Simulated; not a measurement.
## Ta_Zr in ZrO2 (P2_1/c): charge-transition levels and formation energies

Wanted: the transition levels of a substitutional impurity in ZrO2 (P2_1/c), from a cell of 96 host atoms with 1 Zr taken out and 1 Ta put in.

Method: place-levels on r2SCAN runs: charge-transition levels and formation energies with image-charge correction and potential alignment at the atomic sites; PAW set soft_1.

### Step 1. The starting structure

The cell holds 96 atoms: 31 Zr, 64 O and 1 Ta. Its edges and angles: a = 10.304 Å, b = 10.454 Å, c = 10.658 Å, α = 90.0°, β = 99.4°, γ = 90.0°. It derives from ZrO2 (space group P2_1/c). Nearest the centre at fractional (0.638, 0.521, 0.605): Ta88 at 0.00 Å, O90 at 2.05 Å, O24 at 2.07 Å, O68 at 2.15 Å, O77 at 2.16 Å, O91 at 2.17 Å, O93 at 2.26 Å, O58 at 2.27 Å.

The host's dielectric constants go in as inputs: principal values (4.99, 5.46, 5.48) for the electrons alone, principal values (17.55, 22.75, 24.92) with the ions, computed on the host (DFPT, PBEsol, on the r2SCAN cell), and a cell off the functional's own equilibrium shifts the ionic part.

The cell's shortest repeat is 10.3 Å.

### Step 2. Charge states

A transition level is the Fermi level at which two charge states cost the same, so each charge needs its own total energy, at its own relaxed structure.

Each atom starts 0.05 Å or so off its site in a random direction. Forces are taken at one point at (¼, ¼, ¼). The cell holds 1 electron more than the neutral one, with a uniform background that keeps it neutral on the whole.

The sampling was tested on the host first: at the k-points planned (1x1x1 shifted 0.25 0.25 0.25) its energy lies 0.000 eV an atom from the dense-mesh value, under the bound of 0.02 eV set for this test; that bounds the host's error, not the defect's.

One state's input; the others differ in charge, spin, start and seed, and in occupations where the table says so.

Input file qm1.relax/input.yaml:

```yaml
crystal:
  lattice:
    - [5.15224356, 0.0, 0.00176417]
    - [0.0, 5.22701853, 0.0]
    - [-0.87177064, 0.0, 5.25741753]
  atoms:
    - { symbol: Zr, position: [0.7238563, 0.95788826, 0.79024022] }
    - { symbol: Zr, position: [0.7238563, 0.54211174, 0.29024022] }
    - { symbol: Zr, position: [0.2761437, 0.45788826, 0.70975978] }
    - { symbol: Zr, position: [0.2761437, 0.04211174, 0.20975978] }
    - { symbol: O, position: [0.06920479, 0.16631108, 0.84402479] }
    - { symbol: O, position: [0.06920479, 0.33368892, 0.34402479] }
    - { symbol: O, position: [0.55039684, 0.25737204, 0.0220931] }
    - { symbol: O, position: [0.44960316, 0.75737204, 0.4779069] }
    - { symbol: O, position: [0.55039684, 0.24262796, 0.5220931] }
    - { symbol: O, position: [0.44960316, 0.74262796, 0.9779069] }
    - { symbol: O, position: [0.93079521, 0.66631108, 0.65597521] }
    - { symbol: O, position: [0.93079521, 0.83368892, 0.15597521] }
  supercell: [2, 2, 2]
  defects: [{ substitution: { at: 87, symbol: Ta } }]
total_charge: -1
basis:
  ecutwfc: 500
  xc_grid: 2
hamiltonian:
  xc: r2scan
  pseudopotentials: { kind: paw, paw: { folder: soft_1 } }
kpoints:
  mp_grid: { grid: [1, 1, 1], shift: [0.25, 0.25, 0.25] }
scf:
  occupations: { method: fixed }
  max_iter: 80
output:
  forces: true
  charged_corrections:
    epsilon: [[5.41, 0.0, 0.17], [0.0, 5.46, 0.0], [0.17, 0.0, 5.06]]
    static_epsilon: [[24.57, 0.0, 1.56], [0.0, 22.75, 0.0], [1.56, 0.0, 17.9]]
relax:
  f_tol: 0.02
  max_steps: 80
  random_displacement: { amplitude: 0.05, seed: 4175 }
checkpoint:
  write: "../qm1.relax.run"
  compress: false
  write_wavefunctions: true
  write_every: 100000
```

Command:

```bash
> dft run input.yaml --threads 4 --pin off --max-ram 15073MiB --backend cpu --events-out ev --progress --plain --runs-dir out
```

Defect states can disperse in a cell of this size, so the energy is taken again at a 2×2×2 shifted mesh, on the relaxed structure.

The run of this state that the levels use, under r2SCAN:

Input file qm1.point/input.yaml:

```yaml
crystal:
  checkpoint: "../qm1.relax.run"
  host: checkpoint
total_charge: -1
basis:
  ecutwfc: 500
  xc_grid: 2
hamiltonian:
  xc: r2scan
  pseudopotentials: { kind: paw, paw: { folder: soft_1 } }
kpoints:
  mp_grid: { grid: [2, 2, 2], shift: [0.5, 0.5, 0.5] }
scf:
  occupations: { method: fermi_dirac, width: 0.01 }
  max_iter: 80
output:
  forces: true
  eigenvalues: true
  charged_corrections:
    epsilon: [[5.41, 0.0, 0.17], [0.0, 5.46, 0.0], [0.17, 0.0, 5.06]]
    static_epsilon: [[24.57, 0.0, 1.56], [0.0, 22.75, 0.0], [1.56, 0.0, 17.9]]
    defect_position: [0.638072, 0.521056, 0.60488]
  eigenstates: { localisation: true }
  populations: true
  band_densities: [{ bands: [v1, v1] }, { bands: [c1, c1] }]
  write_density: true
  write_potential: true
  volumetric_format: npy
checkpoint:
  read: "../qm1.relax.run"
  write: "../qm1.point.run"
  compress: false
  write_wavefunctions: false
  write_every: 100000
```

Relaxations under r2SCAN at one point at (¼, ¼, ¼); times on 4 threads of Arm Neoverse V2, shared host:

| charge | moment (μB) | occupations | outcome | steps | largest displacement against the far atoms (Å) | time |
| --- | --- | --- | --- | --- | --- | --- |
| −1 | 0 | fixed | converged | 7 | 0.11 | 5.7 min |
| 0 | 1 | fixed | converged | 8 | 0.10 | 16 min |
| +1 | 0 | fixed | converged | 7 | 0.12 | 5.3 min |
| −1 | 2 | fixed | converged | 8 | 0.07 | 16 min |

Single points under r2SCAN at a 2×2×2 shifted mesh; times on 4 threads of Arm Neoverse V2, shared host:

| charge | moment (μB) | occupations | outcome | time |
| --- | --- | --- | --- | --- |
| −1 | 0 | fermi-dirac | converged | 4.7 min |
| 0 | 1 | fermi-dirac | converged | 12 min |
| +1 | 0 | fermi-dirac | converged | 4.2 min |
| −1 | 2 | fermi-dirac | converged | 11 min |

Distances (Å) from Ta88 to the nearest atoms after relaxation with r2SCAN:

| charge | moment (μB) | 1. | 2. | 3. | 4. | 5. | 6. |
| --- | --- | --- | --- | --- | --- | --- | --- |
| −1 | 0 | O 2.01 | O 2.03 | O 2.04 | O 2.13 | O 2.16 | O 2.19 |
| −1 | 2 | O 2.06 | O 2.07 | O 2.10 | O 2.17 | O 2.17 | O 2.22 |
| 0 | 1 | O 2.00 | O 2.04 | O 2.07 | O 2.12 | O 2.13 | O 2.21 |
| +1 | 0 | O 1.94 | O 1.97 | O 2.05 | O 2.07 | O 2.07 | O 2.19 |

### Step 3. Levels against the band edges, r2SCAN

A charged cell interacts with its images and the background, and its potential has another zero than the host's. place-levels removes the first by a point-charge model, screened by the static dielectric constant since the ions have relaxed around the charge, and the second by comparing potentials at atoms far from the defect.

The host is a run of the defect-free crystal in the same cutoffs, grids and k-points, so that basis and sampling errors cancel in part in the differences. The host is run in a cell of 12 atoms on a matching mesh. Its band edges are searched through the zone by a band path, so the gap is smaller than, or equal to, that on the mesh. Chemical potentials are energies per atom of Zr (hcp) and Ta (bcc), run with the same functional and cutoff.

Input file levels.point.yaml:

```yaml
host:
  run: host.point.run
states: [qm1.point.run, q0_M1.point.run, qp1.point.run, qm1_M2.point.run]
geometry_from:
  qm1.point.run: qm1.relax.run
  q0_M1.point.run: q0_M1.relax.run
  qp1.point.run: qp1.relax.run
  qm1_M2.point.run: qm1_M2.relax.run
  host.point.run: host.relax.run
chemical_potentials:
  Zr:
    energy: -4195.051571
    dataset: "<sha256 of the dataset>"
  Ta:
    energy: -9945.170238
    dataset: "<sha256 of the dataset>"
epsilon:
  - [5.41, 0.0, 0.17]
  - [0.0, 5.46, 0.0]
  - [0.17, 0.0, 5.06]
static_epsilon:
  - [24.57, 0.0, 1.56]
  - [0.0, 22.75, 0.0]
  - [1.56, 0.0, 17.9]
vertical:
  - { from: qm1.point.run, to: qm1.point_neutral.run }
  - { from: qp1.point.run, to: qp1.point_neutral.run }
  - { from: qm1_M2.point.run, to: qm1_M2.point_neutral.run }
```

Command:

```bash
> dft place-levels levels.point.yaml -- --threads 4 --pin off --max-ram 15073MiB
```

Numbers of over 12 decimals in the logs are rounded to 6 here.

The log of the run:

```text
[... repeated set-up lines and file paths are left out, and long positions are rounded to six places ...]
(+1/0) 3.896 eV above the valence edge, 0.262 eV under the conduction edge
(0/-1) 4.213 eV above the valence edge, in the conduction band
formation energy of charge +1: -0.705 eV with the Fermi level at the valence edge
formation energy of charge 0: +3.191 eV with the Fermi level at the valence edge
formation energy of charge -1: +7.403 eV with the Fermi level at the valence edge
vertical -1 to 0: no energy, since no alignment is typed
  the change from vertical[0].from (qm1.point.run) to vertical[0].to (qm1.point_neutral.run): by its potential at epsilon [[5.41, 0, 0.17], [0, 5.46, 0], [0.17, 0, 5.06]] it stands at 0.692 0.546 0.601, with an rms radius of about 5.5 Å (3.8 3.2 2.4 Å across [...]
vertical +1 to 0: no energy, since no alignment is typed
  the change from vertical[1].from (qp1.point.run) to vertical[1].to (qp1.point_neutral.run): by its potential at epsilon [[5.41, 0, 0.17], [0, 5.46, 0], [0.17, 0, 5.06]] it stands at 0.617 0.502 0.587, with an rms radius of about 4.4 Å (2.7 2.7 2.2 Å across [...]
vertical -1 to 0: no energy, since no alignment is typed
  the change from vertical[2].from (qm1_M2.point.run) to vertical[2].to (qm1_M2.point_neutral.run): by its potential at epsilon [[5.41, 0, 0.17], [0, 5.46, 0], [0.17, 0, 5.06]] it stands at 0.653 0.571 0.634, with an rms radius of about 2.9 Å (1.7 1.8 1.6 Å [...]
  edges by r2scan, gap 4.159 eV; the host is sampled to repeats of 27.12 Å
  the defect's cells are sampled to repeats of 27.12 Å, like sampling
  charge +1: -176585.1154 eV with its correction of +0.079 eV, at epsilon [[24.57, 0, 1.56], [0, 22.75, 0], [1.56, 0, 17.9]], aligned at sites: -0.0113 eV, mean over 48 atomic sites at or beyond 5.15 Å from the defect at [0.6381, 0.5211, 0.6049], with [...]
  charge 0: +0.000 eV for its dipole among its images, +0.000 omitted
  charge -1: -176556.9576 eV with its correction of +0.051 eV, at epsilon [[24.57, 0, 1.56], [0, 22.75, 0], [1.56, 0, 17.9]], aligned at sites: +0.0393 eV, mean over 48 atomic sites at or beyond 5.15 Å from the defect at [0.6381, 0.5211, 0.6049], with [...]
  charge -1: states[0] (qm1.point.run) stands 0.151 eV higher, with a moment of 0.00 μB against 2.00
  of states[2] (qp1.point.run): it parts from the run at its places by a charge that spreads by about 2.7 Å along one vector (1.8 Å or more is wide), by its potential at epsilon [[5.41, 0, 0.17], [0, 5.46, 0], [0.17, 0, 5.06]], taken for that of held ions [...]
  of states[1] (q0_M1.point.run): stability_check_not_made
  of states[3] (qm1_M2.point.run): it parts from the run at its places by a charge that spreads by about 1.8 Å along one vector (1.8 Å or more is wide), by its potential at epsilon [[5.41, 0, 0.17], [0, 5.46, 0], [0.17, 0, 5.06]], taken for that of held ions [...]
  of states[0] (qm1.point.run): it parts from the run at its places by a charge that spreads by about 3.8 Å along one vector (1.8 Å or more is wide), by its potential at epsilon [[5.41, 0, 0.17], [0, 5.46, 0], [0.17, 0, 5.06]], taken for that of held ions [...]
  of vertical[0].from (qm1.point.run): its displacements don't fall off away from the defect: farther atoms stand 0.01 Å off the host's places. [...]
  of vertical[0].to (qm1.point_neutral.run): its displacements don't fall off away from the defect: farther atoms stand 0.01 Å off the host's places. [...]
  of vertical[1].from (qp1.point.run): its displacements don't fall off away from the defect: farther atoms stand 0.011 Å off the host's places. [...]
  of vertical[1].to (qp1.point_neutral.run): its displacements don't fall off away from the defect: farther atoms stand 0.011 Å off the host's places. [...]
  of vertical[2].from (qm1_M2.point.run): stability_check_not_made; [...]
  of vertical[2].to (qm1_M2.point_neutral.run): it set out from the moments of a save, which an earlier run chose (saved_moments_taken); stability_check_not_made
```

Elapsed: 0.44 s, on 4 threads of Arm Neoverse V2, shared host.

Levels between the charges placed, in eV above the valence top:

|  | gap (eV) | (+1/0) | (0/−1) |
| --- | --- | --- | --- |
| r2SCAN | 4.16 | 3.90 | 4.21 |

Corrections by state:

| charge | moment (μB) | image terms and alignment (eV) | band filling (eV) | ε used | over the lowest of its charge, as the program ranks them, band filling apart (eV) |
| --- | --- | --- | --- | --- | --- |
| +1 | 0.0 | 0.079 | - | principal values (17.55, 22.75, 24.92) | 0.000 |
| 0 | 1.0 | 0.000 | - | - | 0.000 |
| −1 | 2.0 | 0.051 | - | principal values (17.55, 22.75, 24.92) | 0.000 |
| −1 | 0.0 | 0.030 | - | principal values (17.55, 22.75, 24.92) | 0.151 |

The charged structures listed were also run neutral, and place-levels reads from each pair, by the potential or the spins, how wide the charge is by which they differ; that can be the carrier of either run.

| charge | rms radius (Å) | spread where it is widest against the cell (Å) | wide from (Å) | reading |
| --- | --- | --- | --- | --- |
| +1 | 4.4 | 2.70 | 1.76 | wide |
| −1 | 2.9 | 1.82 | 1.81 | wide |

The neutral runs of these pairs need not share the spin of the lowest neutral state, and very wide values only mean spread over the cell.

From the program's caveats on the states, each cut to its opening words:

- charge +1: it parts from the run at its places by a charge that spreads by about 2.7 Å along one vector (1.8 Å or more is wide), by its potential at epsilon [[5.41, 0, [...]
- charge +1: its displacements don't fall off away from the defect: farther atoms stand 0.011 Å off the host's places
- charge 0 (1 μB), −1 (2 μB): flagged: stability check not made
- charge −1 (2 μB): it parts from the run at its places by a charge that spreads by about 1.8 Å along one vector (1.8 Å or more is wide), by its potential at epsilon [[5.41, 0, [...]
- charge −1: it parts from the run at its places by a charge that spreads by about 3.8 Å along one vector (1.8 Å or more is wide), by its potential at epsilon [[5.41, 0, [...]
- charge −1: its displacements don't fall off away from the defect: farther atoms stand 0.01 Å off the host's places

The host's formation energy from the elements is -3.743 eV per atom; it sets how far the chemical potentials can move.

Limit set by the element alone; other compounds of these elements are not counted. Chemical potentials from the elements' reference states: O 0.00 eV, Zr -11.23 eV, Ta 0.00 eV. Formation energy by charge state (O-rich; gap 4.16 eV):

| charge | at valence top (eV) | at conduction bottom (eV) | correction included (eV) |
| --- | --- | --- | --- |
| +1 | -11.93 | -7.77 | 0.08 |
| 0 | -8.04 | -8.04 | 0.00 |
| −1 | -3.82 | -7.98 | 0.05 |

(Fermi level (eV), lowest formation energy (eV)): (0.00, -11.93), (0.38, -11.56), (0.76, -11.18), (1.13, -10.80), (1.51, -10.42), (1.89, -10.04), (2.27, -9.66), (2.65, -9.29), (3.03, -8.91), (3.40, -8.53), (3.78, -8.15), (4.16, -8.04)

Limit set by the element alone; other compounds of these elements are not counted. Chemical potentials from the elements' reference states: Zr 0.00 eV, O -5.61 eV, Ta 0.00 eV. Formation energy by charge state (Zr-rich; gap 4.16 eV):

| charge | at valence top (eV) | at conduction bottom (eV) | correction included (eV) |
| --- | --- | --- | --- |
| +1 | -0.71 | 3.45 | 0.08 |
| 0 | 3.19 | 3.19 | 0.00 |
| −1 | 7.40 | 3.24 | 0.05 |

(Fermi level (eV), lowest formation energy (eV)): (0.00, -0.71), (0.38, -0.33), (0.76, 0.05), (1.13, 0.43), (1.51, 0.81), (1.89, 1.18), (2.27, 1.56), (2.65, 1.94), (3.03, 2.32), (3.40, 2.70), (3.78, 3.08), (4.16, 3.19)

### Step 4. Effect of the sampling

The relaxations' own energies give the levels at their sampling, for comparison.

Input file levels.relax_mesh.yaml:

```yaml
host:
  run: host.relax.run
states: [qm1.relax.run, q0_M1.relax.run, qp1.relax.run, qm1_M2.relax.run]
chemical_potentials:
  Zr:
    energy: -4195.051571
    dataset: "<sha256 of the dataset>"
  Ta:
    energy: -9945.170238
    dataset: "<sha256 of the dataset>"
```

Command:

```bash
> dft place-levels levels.relax_mesh.yaml -- --threads 4 --pin off --max-ram 15073MiB
```

The log of the run:

```text
(+1/0) 3.897 eV above the valence edge, 0.262 eV under the conduction edge
(0/-1) 4.209 eV above the valence edge, in the conduction band
formation energy of charge +1: -0.706 eV with the Fermi level at the valence edge
formation energy of charge 0: +3.191 eV with the Fermi level at the valence edge
formation energy of charge -1: +7.399 eV with the Fermi level at the valence edge
  edges by r2scan, gap 4.159 eV; the host is sampled to repeats of 14.68 Å
[... the lines on each state left out ...]
```

Elapsed: 0.13 s, on 4 threads.

Levels between neighbouring charges, in eV above the valence top:

|  | gap (eV) | (+1/0) | (0/−1) |
| --- | --- | --- | --- |
| one point at (¼, ¼, ¼) | 4.16 | 3.90 | 4.21 |
| a 2×2×2 shifted mesh | 4.16 | 3.90 | 4.21 |

Going from one point at (¼, ¼, ¼) to a 2×2×2 shifted mesh moves the levels that carry no band-filling term by up to 0.00 eV and formation energies against the elements by up to 0.00 eV.

### Step 5. Summary of results

```
gap of the host                                                          : 4.16 eV (r2SCAN)
level (plus 1/0)                                                         : 3.90 eV above the valence top
level (0/minus 1)                                                        : 4.21 eV above the valence top, past the conduction bottom
lowest of the charges placed, just above the valence top (0.02 eV)       : +1
lowest of the charges placed, just below the conduction bottom (0.02 eV) : 0
lowest formation energy at mid-gap of the charges run, O-rich            : -9.85 eV
lowest formation energy at mid-gap of the charges run, Zr-rich           : 1.37 eV
```

In words: Of the charges placed (−1, 0 and +1), the lowest changes at 3.90 eV (+1/0) above the valence top, in a gap of 4.16 eV. (0/−1) lies 0.05 eV from a band edge, less than the doubt on such levels. Charges above +1 were not placed, so these runs say nothing of levels that involve them. States placed: +1 at 0 μB; 0 at 1 μB; −1 at 2 μB and 0 μB. Other spin states or structures, where not listed, weren't placed. Ta is taken at its element; compounds, which aren't counted here, bound the chemical potentials and would shift these formation energies. The lowest formation energy (O-rich) is negative across the gap, so the defect would form by itself: these chemical potentials lie beyond what competing compounds allow, or the host is unstable against it. Going from one point at (¼, ¼, ¼) to a 2×2×2 shifted mesh moves the levels that carry no band-filling term by up to 0.00 eV and formation energies against the elements by up to 0.00 eV. Keep in mind: r2SCAN makes the gap too small and tends to spread out bound carriers; where a gas molecule sets a chemical potential or the host's formation energy, its binding is uncorrected; spin–orbit coupling, which can matter with heavy atoms, is left out; force components of up to 0.13 eV/Å remain in a run at the final settings.

[Logs are printed without paths, hosts, clocks, repeated set-up lines and the standing remarks that a program may print on its own settings, such as how far it seeks lower states.]

[Hosts, paths, dates, database ids (printed as entryN), source tags and the programs' standing remarks are cut or masked in the printed files.]

[Where a table of states has a column of steps, it counts the stored structures, which are thinned; the runs took as many ionic steps or more.]

[A defect's name tells the site on which it was built; relaxed atoms can leave that site.]

[For some hosts the program warned that the k-mesh of the response run may be too coarse for force constants and the static dielectric constant; such warnings are not shown here.]
